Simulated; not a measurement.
## The valence band of KClO2 as photoemission sees it

What would valence photoemission of KClO2 look like, and what sets its shape?

Calculated with an electronic-structure code; DFT, PBEsol, plane-wave PAW, default files, scalar-relativistic, in the first sound run; inputs show where later runs differ.

This is a report of a sequence of runs, with most program output left out.

## Step 1: The starting structure

The structure is orthorhombic, space group Cmcm (No. 63). Conventional cell: a = 6.145 Å, b = 6.380 Å, c = 7.375 Å, α = 90.00°, β = 90.00°, γ = 90.00°. Nearest to K lie 8 O at 2.81 to 3.05 Å. Cl has 2 O at 1.57 Å nearest. Nearest to O lie 2 Cl at 1.57 to 2.90 Å and 4 K at 2.81 to 3.05 Å. Farther neighbours and most contacts between anions are not listed.

## Step 2: Self-consistent run, DOS and bands

The base run gives the projected DOS, from which the spectra are built. The DOS is taken on a denser mesh than the density.

input.yaml reads:

```yaml
crystal:
  lattice:
    - [3.0723, -3.1899, 0.0]
    - [3.0723, 3.1899, 0.0]
    - [0.0, 0.0, 7.3755]
  atoms:
    - { symbol: K, position: [0.0, 0.0, 0.5] }
    - { symbol: K, position: [0.0, 0.0, 0.0] }
    - { symbol: Cl, position: [0.46861, 0.53139, 0.75] }
    - { symbol: Cl, position: [0.53139, 0.46861, 0.25] }
    - { symbol: O, position: [0.8816, 0.531, 0.25] }
    - { symbol: O, position: [0.1184, 0.469, 0.75] }
    - { symbol: O, position: [0.531, 0.8816, 0.75] }
    - { symbol: O, position: [0.469, 0.1184, 0.25] }
kpoints:
  mp_grid: { grid: [6, 6, 4] }
  band_path:
    path:
      - [[0.0, 0.0, 0.0], [-0.5, 0.5, 0.0], [-0.481907, 0.518093, 0.0]]
      - [[0.481907, 0.481907, 0.0], [0.0, 0.0, 0.0], [0.0, 0.0, 0.5], [0.481907, 0.481907, 0.5]]
      - [[-0.481907, 0.518093, 0.5], [-0.5, 0.5, 0.5], [-0.5, 0.5, 0.0]]
      - [[0.0, 0.0, 0.0], [0.0, 0.5, 0.0], [0.0, 0.5, 0.5]]
    npoints: 10
scf:
  occupations: { method: fermi_dirac, width: 0.02 }
  n_extra_bands: 20
hamiltonian:
  xc: pbesol
  pseudopotentials: { kind: paw }
output:
  forces: true
  stress: true
  dos:
    projected: true
    de: 0.05
    e_range: [-30, 12]
    nscf_kmesh: { grid: [10, 10, 6] }
  fatbands: true
```

Command:

```console
dft run input.yaml --threads 2 --pin off --max-ram 4096MiB --backend cpu --events-out ev --progress --plain --runs-dir out
```

Elapsed: 29 s, on 2 threads of Arm Neoverse V2, shared host; peak memory 0.62 GiB; 57 s of CPU time.

This step gave:

```yaml
free_energy: -7392.7284 eV
fermi_energy: 5.790 eV
symmetry_operations: 8
pressure: 0.5316 GPa
gap_on_the_k_mesh: 2.188 eV
zero_of_energy: valence-band maximum
share_of_occupied_states_in_no_projected_shell: 0.0122 of the occupied states in the window
gap_on_the_path: 2.188 eV
least_direct_gap_on_the_path: 2.922 eV
valence_top_on_path: 0 eV
```

Electronic bands along the path, in eV, zero at the valence-band maximum; v1 is the highest filled band, c1 the lowest empty one:

| point | v4 | v3 | v2 | v1 | c1 | c2 | c3 | c4 |
| --- | --- | --- | --- | --- | --- | --- | --- | --- |
| Γ | -2.93 | -2.90 | -0.49 | 0.00 | 3.14 | 4.46 | 4.74 | 4.89 |
| halfway | -2.91 | -2.77 | -0.74 | -0.40 | 2.93 | 3.29 | 3.47 | 3.59 |
| Y | -2.65 | -2.55 | -0.91 | -0.78 | 2.19 | 2.34 | 2.38 | 2.39 |
| halfway | -2.65 | -2.55 | -0.91 | -0.78 | 2.19 | 2.34 | 2.38 | 2.39 |
| C0 | -2.65 | -2.55 | -0.91 | -0.78 | 2.19 | 2.35 | 2.39 | 2.40 |
| jump to Σ0 | -2.65 | -2.55 | -0.91 | -0.78 | 2.19 | 2.35 | 2.39 | 2.40 |
| halfway | -2.75 | -2.59 | -0.62 | -0.43 | 3.23 | 3.58 | 3.65 | 3.69 |
| Γ | -2.93 | -2.90 | -0.49 | 0.00 | 3.14 | 4.46 | 4.74 | 4.89 |
| halfway | -2.96 | -2.94 | -0.42 | -0.08 | 3.35 | 4.30 | 4.75 | 4.86 |
| Z | -3.02 | -3.02 | -0.26 | -0.26 | 3.84 | 3.84 | 4.80 | 4.80 |
| halfway | -2.66 | -2.66 | -0.57 | -0.57 | 3.47 | 3.47 | 3.68 | 3.68 |
| A0 | -2.60 | -2.60 | -0.89 | -0.89 | 2.30 | 2.30 | 2.39 | 2.39 |
| jump to E0 | -2.60 | -2.60 | -0.89 | -0.89 | 2.30 | 2.30 | 2.39 | 2.39 |
| halfway | -2.60 | -2.60 | -0.89 | -0.89 | 2.30 | 2.30 | 2.38 | 2.38 |
| T | -2.60 | -2.60 | -0.89 | -0.89 | 2.30 | 2.30 | 2.38 | 2.38 |
| halfway | -2.63 | -2.57 | -0.91 | -0.83 | 2.22 | 2.35 | 2.36 | 2.39 |
| Y | -2.65 | -2.55 | -0.91 | -0.78 | 2.19 | 2.34 | 2.38 | 2.39 |
| jump to Γ | -2.93 | -2.90 | -0.49 | 0.00 | 3.14 | 4.46 | 4.74 | 4.89 |
| halfway | -2.95 | -2.85 | -0.56 | -0.23 | 3.16 | 3.68 | 4.16 | 4.44 |
| S | -3.01 | -2.83 | -0.58 | -0.47 | 2.45 | 2.91 | 4.13 | 4.33 |
| halfway | -3.00 | -2.86 | -0.59 | -0.52 | 2.53 | 2.86 | 4.20 | 4.33 |
| R | -2.93 | -2.93 | -0.58 | -0.58 | 2.71 | 2.71 | 4.29 | 4.29 |

Of the projections kept (K s, Cl s, Cl p, O s, O p, not projected), the largest for each band there; the rest of the weight can lie on other orbitals:

| point | v4 | v3 | v2 | v1 | c1 | c2 | c3 | c4 |
| --- | --- | --- | --- | --- | --- | --- | --- | --- |
| Γ | O p 0.96 | O p 0.97 | O p 0.61 | O p 0.61 | K s 0.44 | O p 0.44 | Cl p 0.48 | Cl p 0.48 |
| Y | O p 0.94 | O p 0.94 | O p 0.67 | O p 0.58 | Cl p 0.50 | O p 0.36 | Cl p 0.49 | O p 0.40 |
| C0 | O p 0.94 | O p 0.94 | O p 0.67 | O p 0.58 | Cl p 0.50 | O p 0.36 | Cl p 0.47 | O p 0.38 |
| Σ0 | O p 0.94 | O p 0.94 | O p 0.67 | O p 0.58 | Cl p 0.50 | O p 0.36 | Cl p 0.47 | O p 0.38 |
| Γ | O p 0.96 | O p 0.97 | O p 0.61 | O p 0.61 | K s 0.44 | O p 0.44 | Cl p 0.48 | Cl p 0.48 |
| Z | O p 0.96 | O p 0.96 | O p 0.62 | O p 0.62 | K s 0.28 | K s 0.28 | Cl p 0.48 | Cl p 0.48 |

The DOS has structure finer than the step of the table below, so its rows give means over 1 eV, whole bins alone (the curve runs from -24.9 to 9.32 eV). Peaks (eV: height): total -23.3: 20.1, -19.9: 29.4, -12.9: 49.5, -3.1: 15.8; O 2p -3.4: 12.8, -3.1: 15.2, -2.9: 11.6, -0.6: 6.68; K 3p -12.9: 48.2; Cl 3p -19.9: 6.20, -8.1: 3.72, -6.9: 5.81, -6.6: 4.68; O 2s -23.3: 8.28, -19.9: 21.6, -13.5: 3.02.

* holds the states left over by the projection beside any projected weight of its own. DOS against E, zero at the valence-band maximum; means over each step; 7 of 8 lines; values in states/eV/cell:

| E (eV) | total | O 2p | K 3p | Cl 3p | O 2s | K 4p* | Cl 3s |
| --- | --- | --- | --- | --- | --- | --- | --- |
| -24 | 0 | 0 | 0 | 0 | 0 | 0 | 0 |
| -23 | 4.00 | 0.378 | 0.00252 | 0.199 | 1.63 | 0 | 1.66 |
| -22 | 0 | 0 | 0 | 0 | 0 | 0 | 0 |
| -21 | 0 | 0 | 0 | 0 | 0 | 0 | 0 |
| -20 | 4.00 | 0.139 | 0.00747 | 0.841 | 2.95 | 0 | 4.2e-4 |
| -19 | 0 | 0 | 0 | 0 | 0 | 0 | 0 |
| -18 | 0 | 0 | 0 | 0 | 0 | 0 | 0 |
| -17 | 0 | 0 | 0 | 0 | 0 | 0 | 0 |
| -16 | 0 | 0 | 0 | 0 | 0 | 0 | 0 |
| -15 | 0 | 0 | 0 | 0 | 0 | 0 | 0 |
| -14 | 2.13 | 0.180 | 0.355 | 0.174 | 0.721 | 0 | 0.681 |
| -13 | 13.8 | 0.275 | 11.5 | 0.220 | 0.967 | 0 | 0.879 |
| -12 | 0.0354 | 7.7e-4 | 0.0194 | 0.00170 | 0.00727 | 0 | 0.00625 |
| -11 | 0 | 0 | 0 | 0 | 0 | 0 | 0 |
| -10 | 0 | 0 | 0 | 0 | 0 | 0 | 0 |
| -9 | 0 | 0 | 0 | 0 | 0 | 0 | 0 |
| -8 | 3.98 | 1.94 | 0 | 1.33 | 0.541 | 0.0774 | 0.0259 |
| -7 | 7.90 | 3.20 | 0 | 3.91 | 0.517 | 0.139 | 0.0809 |
| -6 | 0.118 | 0.0435 | 0 | 0.0723 | 6.2e-5 | 0.00154 | 4.7e-5 |
| -5 | 0 | 0 | 0 | 0 | 0 | 0 | 0 |
| -4 | 1.58 | 1.33 | 0 | 0.0568 | 0.00591 | 0.0652 | 0.0467 |
| -3 | 10.4 | 9.60 | 0 | 0.185 | 0.0175 | 0.371 | 0.122 |
| -2 | 0.0440 | 0.0411 | 0 | 0.00119 | 1.3e-4 | 0.00113 | 3.5e-4 |
| -1 | 2.70 | 1.68 | 0 | 0.913 | 9.2e-4 | 0.0854 | 1.0e-4 |
| 0 | 1.30 | 0.794 | 0 | 0.468 | 4.0e-4 | 0.0330 | 7.5e-5 |
| 1 | 0 | 0 | 0 | 0 | 0 | 0 | 0 |
| 2 | 0.575 | 0.194 | 0 | 0.235 | 0.0393 | 0.0642 | 0.0213 |
| 3 | 3.91 | 1.30 | 0 | 1.45 | 0.260 | 0.481 | 0.163 |
| 4 | 3.25 | 1.09 | 0 | 1.24 | 0.142 | 0.531 | 0.109 |
| 5 | 1.50 | 0.317 | 0 | 0.208 | 0.0159 | 0.566 | 0.0786 |
| 6 | 3.07 | 0.226 | 0 | 0.0689 | 0.0240 | 1.67 | 0.0558 |
| 7 | 6.29 | 0.173 | 0 | 0.0669 | 0.0227 | 5.13 | 0.0149 |
| 8 | 6.21 | 0.140 | 0 | 0.0402 | 0.00923 | 5.67 | 0.0118 |

Sums over each group's atoms; a table of it gives point samples, which can step over narrow peaks. The DOS of the group by E, zero at the valence-band maximum; values in states/eV:

| E (eV) | O5: O 2p | K1: K 3p | Cl3: Cl 3p | O5: O 2s | Cl3: Cl 3s | K1: K 4s |
| --- | --- | --- | --- | --- | --- | --- |
| -22 | 0 | 0 | 0 | 0 | 0 | 0 |
| -20 | 0.158 | 0.00594 | 0.980 | 3.35 | 3.7e-4 | 0.0261 |
| -18 | 0 | 0 | 0 | 0 | 0 | 0 |
| -16 | 0 | 0 | 0 | 0 | 0 | 0 |
| -14 | 0.0500 | 0.0188 | 0.0512 | 0.186 | 0.175 | 0.00306 |
| -12 | 0 | 0 | 0 | 0 | 0 | 0 |
| -10 | 0 | 0 | 0 | 0 | 0 | 0 |
| -8 | 4.24 | 0 | 2.86 | 1.18 | 0.0367 | 0.159 |
| -6 | 0 | 0 | 0 | 0 | 0 | 0 |
| -4 | 0.0947 | 0 | 0.00389 | 7.2e-4 | 0.00244 | 0.00874 |
| -2 | 0 | 0 | 0 | 0 | 0 | 0 |
| 0 | 0.178 | 0 | 0.109 | 2.0e-5 | 0 | 5.9e-4 |
| 2 | 0.00417 | 0 | 0.00630 | 8.9e-4 | 8.4e-5 | 1.2e-4 |
| 4 | 1.19 | 0 | 1.36 | 0.151 | 0.121 | 0.148 |
| 6 | 0.199 | 0 | 0.0559 | 0.0238 | 0.0488 | 1.04 |
| 8 | 0.154 | 0 | 0.0388 | 0.00751 | 0.00986 | 0.332 |

This run's widths, added to any smearing of the DOS itself: Gaussian 0.2 eV, Lorentzian 0.1 eV plus 0.05 an eV of depth. The intensity by binding energy, zero at the valence-band maximum; values in % of the maximum within 13 eV:

| binding energy (eV) | 40.8 eV | 150 eV | 1486.7 eV | 5414.7 eV |
| --- | --- | --- | --- | --- |
| 0 | 4.69 | 4.84 | 1.54 | 1.15 |
| 2 | 5.02 | 3.99 | 0.842 | 0.744 |
| 4 | 11.3 | 8.88 | 1.97 | 2.09 |
| 6 | 4.40 | 6.30 | 3.12 | 2.93 |
| 8 | 23.1 | 30.6 | 15.0 | 15.2 |
| 10 | 1.19 | 3.23 | 2.72 | 2.95 |
| 12 | 3.43 | 20.6 | 20.6 | 21.2 |
| 14 | 5.05 | 22.1 | 24.9 | 35.0 |
| 16 | 0.626 | 2.71 | 2.81 | 3.55 |
| 18 | 0.717 | 2.81 | 2.78 | 3.66 |
| 20 | 5.59 | 22.0 | 20.9 | 27.1 |
| 22 | 1.40 | 4.66 | 5.67 | 9.77 |
| 24 | 2.64 | 8.20 | 11.0 | 20.7 |

Maxima picked by a test of local sharpness, so broad peaks and shoulders can be missing; peaks within 0.45 eV of a curve's cut are left out. Valence peaks, by row:

| photon energy (eV) | binding energy (eV) | height (% of the maximum within 13 eV) | main shell | its share (%) |
| --- | --- | --- | --- | --- |
| 40.8 | 23.31 | 5.287 | O 2s | 41.85 |
| 40.8 | 19.86 | 5.824 | O 2s | 76.16 |
| 40.8 | 12.86 | 15.4 | K 3p | 71.92 |
| 40.8 | 7.008 | 34.71 | O 2p | 87.86 |
| 40.8 | 3.158 | 100 | O 2p | 99.63 |
| 40.8 | 0.6075 | 44.68 | O 2p | 95.95 |
| 150 | 23.31 | 16.35 | O 2s | 56.87 |
| 150 | 19.86 | 22.97 | O 2s | 81.14 |
| 150 | 12.86 | 100 | K 3p | 88.1 |
| 150 | 7.008 | 50.72 | Cl 3p | 44.34 |
| 150 | 3.158 | 72.45 | O 2p | 96.86 |
| 150 | 0.6075 | 45.27 | O 2p | 66.71 |
| 1487 | 23.31 | 22.16 | Cl 3s | 54.04 |
| 1487 | 19.86 | 21.76 | O 2s | 86.11 |
| 1487 | 12.86 | 100 | K 3p | 85.18 |
| 1487 | 7.008 | 25.1 | Cl 3p | 61.2 |
| 1487 | 3.357 | 11.25 | O 2p | 56.92 |
| 1487 | 0.5575 | 13.49 | Cl 3p | 75.15 |
| 5415 | 23.31 | 41.71 | Cl 3s | 68.33 |
| 5415 | 19.86 | 28.17 | O 2s | 89.06 |
| 5415 | 12.86 | 100 | K 3p | 72.91 |
| 5415 | 7.008 | 23.77 | Cl 3p | 48.96 |
| 5415 | 3.408 | 11.77 | Cl 3s | 63.84 |
| 5415 | 0.5575 | 9.292 | Cl 3p | 82.67 |

The intensity has structure finer than the step of the table below, so its rows give means over 1 eV, whole bins alone (the curve runs from -24.9 to 1.42 eV). Peaks (eV: height): Cl K-beta -19.9: 14.4, -7.1: 99.9, -0.6: 39.9; Cl K-beta, E along x -19.9: 41.5, -7.7: 53.9; Cl K-beta, E along y -13.4: 20.4, -7.3: 97.9; Cl K-beta, E along z -6.9: 168, -0.6: 117; Cl L2,3 -23.3: 90.5, -13.5: 99.8, -3.4: 17.3.

Shapes are the site's partial DOS without matrix elements, which overweights lines from ligand s bands. Intensity against emission energy less the core level's binding energy, zero at the valence-band maximum; means over each step; 7 of 9 lines; values in % of the unpolarised maximum:

| emission energy less the core level's binding energy (eV) | Cl K-beta | Cl K-beta, E along x | Cl K-beta, E along y | Cl K-beta, E along z | Cl L2,3 | O K | O K, E along x |
| --- | --- | --- | --- | --- | --- | --- | --- |
| -24 | 3.01 | 1.95 | 6.82 | 0.245 | 57.4 | 1.38 | 2.83 |
| -23 | 3.95 | 3.32 | 8.26 | 0.275 | 75.3 | 1.80 | 3.68 |
| -22 | 3.73 | 6.90 | 3.99 | 0.308 | 25.2 | 0.737 | 1.43 |
| -21 | 7.07 | 18.9 | 1.94 | 0.351 | 8.68 | 0.552 | 0.924 |
| -20 | 13.4 | 38.3 | 1.40 | 0.404 | 4.57 | 0.919 | 1.41 |
| -19 | 8.62 | 24.2 | 1.20 | 0.471 | 3.16 | 0.550 | 0.833 |
| -18 | 3.49 | 8.68 | 1.24 | 0.558 | 2.75 | 0.269 | 0.392 |
| -17 | 2.09 | 4.02 | 1.58 | 0.674 | 3.11 | 0.238 | 0.334 |
| -16 | 1.93 | 2.43 | 2.51 | 0.835 | 4.92 | 0.299 | 0.414 |
| -15 | 2.87 | 1.80 | 5.72 | 1.08 | 14.2 | 0.593 | 0.847 |
| -14 | 6.26 | 1.66 | 15.5 | 1.56 | 66.7 | 2.04 | 3.02 |
| -13 | 7.34 | 1.76 | 17.9 | 2.34 | 77.3 | 2.62 | 3.66 |
| -12 | 4.62 | 1.89 | 9.19 | 2.79 | 22.5 | 1.14 | 1.48 |
| -11 | 4.11 | 2.58 | 5.88 | 3.89 | 5.68 | 0.806 | 1.09 |
| -10 | 6.70 | 4.98 | 8.36 | 6.75 | 2.76 | 1.30 | 1.87 |
| -9 | 18.6 | 16.4 | 23.9 | 15.6 | 2.17 | 4.81 | 7.68 |
| -8 | 59.7 | 46.7 | 72.6 | 59.9 | 4.75 | 21.8 | 35.4 |
| -7 | 92.8 | 40.1 | 87.0 | 151 | 7.83 | 29.6 | 40.8 |
| -6 | 41.3 | 12.9 | 32.1 | 79.1 | 2.41 | 9.40 | 10.0 |
| -5 | 11.6 | 4.45 | 10.3 | 19.9 | 1.27 | 4.62 | 3.53 |
| -4 | 8.19 | 3.90 | 11.2 | 9.51 | 8.33 | 34.3 | 15.8 |
| -3 | 8.59 | 5.77 | 11.7 | 8.33 | 11.8 | 85.3 | 60.5 |
| -2 | 8.09 | 3.04 | 4.10 | 17.1 | 1.77 | 19.3 | 20.3 |
| -1 | 28.4 | 1.06 | 1.91 | 82.3 | 0.482 | 19.3 | 2.00 |
| 0 | 24.4 | 0.652 | 1.24 | 71.3 | 0.333 | 14.4 | 0.818 |

The spectra weight each projected shell by its atomic cross section (Dirac–Hartree–Slater) and angular factor, for unpolarised light with the analyser at 54.7° from the beam. Broadening, on top of any smearing of the DOS itself: a Gaussian of 0.2 eV and a Lorentzian of 0.1 eV plus 0.05 times the binding energy (full widths), Fermi edge at 77 K. Curves are cut 10 eV under the photon energy, above any shell that the free atom's threshold puts out of reach, or at the lower edge of the window: 24.9 eV at 40.8 eV, 24.9 eV at 150 eV, 24.9 eV at 1486.7 eV and 24.9 eV at 5414.7 eV. A star in tables and legends marks shells that hold the states left over by the projection (1.2 % of the filled ones), a stand-in for orbitals that the files don't project on. Dipole terms alone, which is rough above 3 keV; no background, satellites or final-state effects.

Share of each shell in the spectrum's area (%), by photon energy:

| shell | 40.8 eV | 150 eV | 1486.7 eV | 5414.7 eV |
| --- | --- | --- | --- | --- |
| K 3p | 6.0 | 28.3 | 38.4 | 27.1 |
| Cl 3s | 1.7 | 4.8 | 17.0 | 33.3 |
| Cl 3p | 2.6 | 13.2 | 12.6 | 7.9 |
| O 2s | 7.6 | 19.1 | 27.0 | 29.8 |
| O 2p | 82.1 | 34.5 | 4.9 | 1.5 |

At this level the gap is 2.19 eV on the path.

## Step 3: With LDA

This step: DFT, LDA, plane-wave PAW, default files, scalar-relativistic.

The run is repeated with LDA on the same cell, to see how much the levels hang on the functional.

input.yaml: that of step 2 with these lines changed.

```diff
@@ -27,3 +27,3 @@
 hamiltonian:
-  xc: pbesol
+  xc: lda
   pseudopotentials: { kind: paw }
```

Wall time 29 s (2 threads); peak memory 0.61 GiB.

This step gave:

```
free energy                                    : -7297.2145 eV
Fermi energy                                   : 5.494 eV
pressure                                       : -2.433 GPa
gap on the k-mesh                              : 2.097 eV
share of occupied states in no projected shell : 0.0125 of the occupied states in the window
gap on the path                                : 2.097 eV
least direct gap on the path                   : 2.826 eV
```

Electronic bands along the path, in eV, zero at the valence-band maximum; v1 is the highest filled band, c1 the lowest empty one:

| point | v4 | v3 | v2 | v1 | c1 | c2 | c3 | c4 |
| --- | --- | --- | --- | --- | --- | --- | --- | --- |
| Γ | -2.97 | -2.92 | -0.50 | 0.00 | 2.95 | 4.37 | 4.66 | 4.81 |
| halfway | -2.95 | -2.81 | -0.76 | -0.41 | 2.79 | 3.19 | 3.37 | 3.51 |
| Y | -2.68 | -2.59 | -0.93 | -0.80 | 2.10 | 2.22 | 2.27 | 2.30 |
| halfway | -2.68 | -2.59 | -0.93 | -0.80 | 2.10 | 2.22 | 2.27 | 2.30 |
| C0 | -2.68 | -2.59 | -0.93 | -0.80 | 2.10 | 2.23 | 2.28 | 2.31 |
| jump to Σ0 | -2.68 | -2.59 | -0.93 | -0.80 | 2.10 | 2.23 | 2.28 | 2.31 |
| halfway | -2.79 | -2.63 | -0.63 | -0.44 | 3.12 | 3.48 | 3.57 | 3.59 |
| Γ | -2.97 | -2.92 | -0.50 | 0.00 | 2.95 | 4.37 | 4.66 | 4.81 |
| halfway | -3.00 | -2.96 | -0.44 | -0.08 | 3.17 | 4.19 | 4.67 | 4.78 |
| Z | -3.05 | -3.05 | -0.27 | -0.27 | 3.69 | 3.69 | 4.72 | 4.72 |
| halfway | -2.70 | -2.70 | -0.59 | -0.59 | 3.38 | 3.38 | 3.58 | 3.58 |
| A0 | -2.63 | -2.63 | -0.92 | -0.92 | 2.22 | 2.22 | 2.27 | 2.27 |
| jump to E0 | -2.63 | -2.63 | -0.92 | -0.92 | 2.22 | 2.22 | 2.27 | 2.27 |
| halfway | -2.63 | -2.63 | -0.92 | -0.92 | 2.21 | 2.21 | 2.26 | 2.26 |
| T | -2.63 | -2.63 | -0.92 | -0.92 | 2.21 | 2.21 | 2.26 | 2.26 |
| halfway | -2.67 | -2.60 | -0.94 | -0.85 | 2.13 | 2.23 | 2.27 | 2.27 |
| Y | -2.68 | -2.59 | -0.93 | -0.80 | 2.10 | 2.22 | 2.27 | 2.30 |
| jump to Γ | -2.97 | -2.92 | -0.50 | 0.00 | 2.95 | 4.37 | 4.66 | 4.81 |
| halfway | -2.99 | -2.89 | -0.57 | -0.23 | 3.02 | 3.59 | 4.04 | 4.34 |
| S | -3.03 | -2.87 | -0.59 | -0.49 | 2.34 | 2.83 | 4.01 | 4.23 |
| halfway | -3.03 | -2.90 | -0.61 | -0.53 | 2.43 | 2.77 | 4.09 | 4.22 |
| R | -2.97 | -2.97 | -0.60 | -0.60 | 2.62 | 2.62 | 4.19 | 4.19 |

Of the projections kept (K s, Cl s, Cl p, O s, O p, not projected), the largest for each band there; the rest of the weight can lie on other orbitals:

| point | v4 | v3 | v2 | v1 | c1 | c2 | c3 | c4 |
| --- | --- | --- | --- | --- | --- | --- | --- | --- |
| Γ | O p 0.96 | O p 0.97 | O p 0.61 | O p 0.60 | K s 0.46 | O p 0.44 | Cl p 0.48 | Cl p 0.48 |
| Y | O p 0.94 | O p 0.94 | O p 0.67 | O p 0.58 | Cl p 0.50 | O p 0.35 | O p 0.39 | Cl p 0.49 |
| C0 | O p 0.94 | O p 0.94 | O p 0.67 | O p 0.58 | Cl p 0.50 | O p 0.35 | O p 0.39 | Cl p 0.49 |
| Σ0 | O p 0.94 | O p 0.94 | O p 0.67 | O p 0.58 | Cl p 0.50 | O p 0.35 | O p 0.39 | Cl p 0.49 |
| Γ | O p 0.96 | O p 0.97 | O p 0.61 | O p 0.60 | K s 0.46 | O p 0.44 | Cl p 0.48 | Cl p 0.48 |
| Z | O p 0.96 | O p 0.96 | O p 0.61 | O p 0.61 | K s 0.32 | K s 0.32 | Cl p 0.48 | Cl p 0.48 |

This run's widths, added to any smearing of the DOS itself: Gaussian 0.15 eV, Lorentzian 0.2 eV plus 0.08 an eV of depth. Intensity against binding energy, zero at the valence-band maximum; values in % of the maximum within 13 eV:

| binding energy (eV) | 40.8 eV | 1486.7 eV | 5414.7 eV | 9251.7 eV |
| --- | --- | --- | --- | --- |
| 0 | 7.00 | 2.56 | 1.77 | 1.51 |
| 2 | 9.31 | 1.75 | 1.74 | 1.84 |
| 4 | 21.7 | 4.25 | 5.32 | 6.17 |
| 6 | 7.81 | 6.73 | 6.33 | 6.19 |
| 8 | 22.4 | 19.7 | 20.6 | 20.8 |
| 10 | 2.24 | 6.72 | 7.10 | 7.18 |
| 12 | 5.18 | 43.1 | 42.1 | 40.8 |
| 14 | 5.32 | 36.3 | 48.2 | 53.6 |
| 16 | 1.15 | 6.65 | 8.51 | 9.26 |
| 18 | 1.54 | 7.51 | 10.3 | 11.2 |
| 20 | 5.03 | 23.6 | 32.7 | 35.6 |
| 22 | 2.60 | 13.4 | 24.5 | 29.6 |
| 24 | 3.12 | 16.7 | 32.5 | 40.1 |

Spectra as before, but with a recipe of its own (widths, and in some runs the light), which changes peak heights and what is resolved: Gaussian 0.15 eV, Lorentzian 0.2 eV plus 0.08 times the binding energy, linear light, analyser at 10°, Fermi edge at 77 K; some photon energies differ too.

The two runs compared:

| quantity | this run | base run | difference |
| --- | --- | --- | --- |
| gap on the path (eV) | 2.0967 | 2.1884 | -0.0917 |
| least direct gap on the path (eV) | 2.8258 | 2.9217 | -0.0959 |
| gap on the k-mesh (eV) | 2.0967 | 2.1884 | -0.0917 |

The two runs differ clearly in the gap on the path: 2.10 eV against 2.19 eV.

At this level the gap is 2.10 eV on the path.

[end of part 1 of 2]

[Logs are printed without paths, hosts, clocks, repeated set-up lines and the standing remarks that a program may print on its own settings, such as how far it seeks lower states.]

[Hosts, paths, dates, database ids (printed as entryN), source tags and the programs' standing remarks are cut or masked in the printed files.]

[Maps of the electrostatic potential energy from the program leave out the sawtooth potential of an applied field or a dipole correction, so their vacuum need not be flat; work functions include it.]

[Peak lists hold at most the 14 tallest peaks of each spectrum; further lines can be left out.]
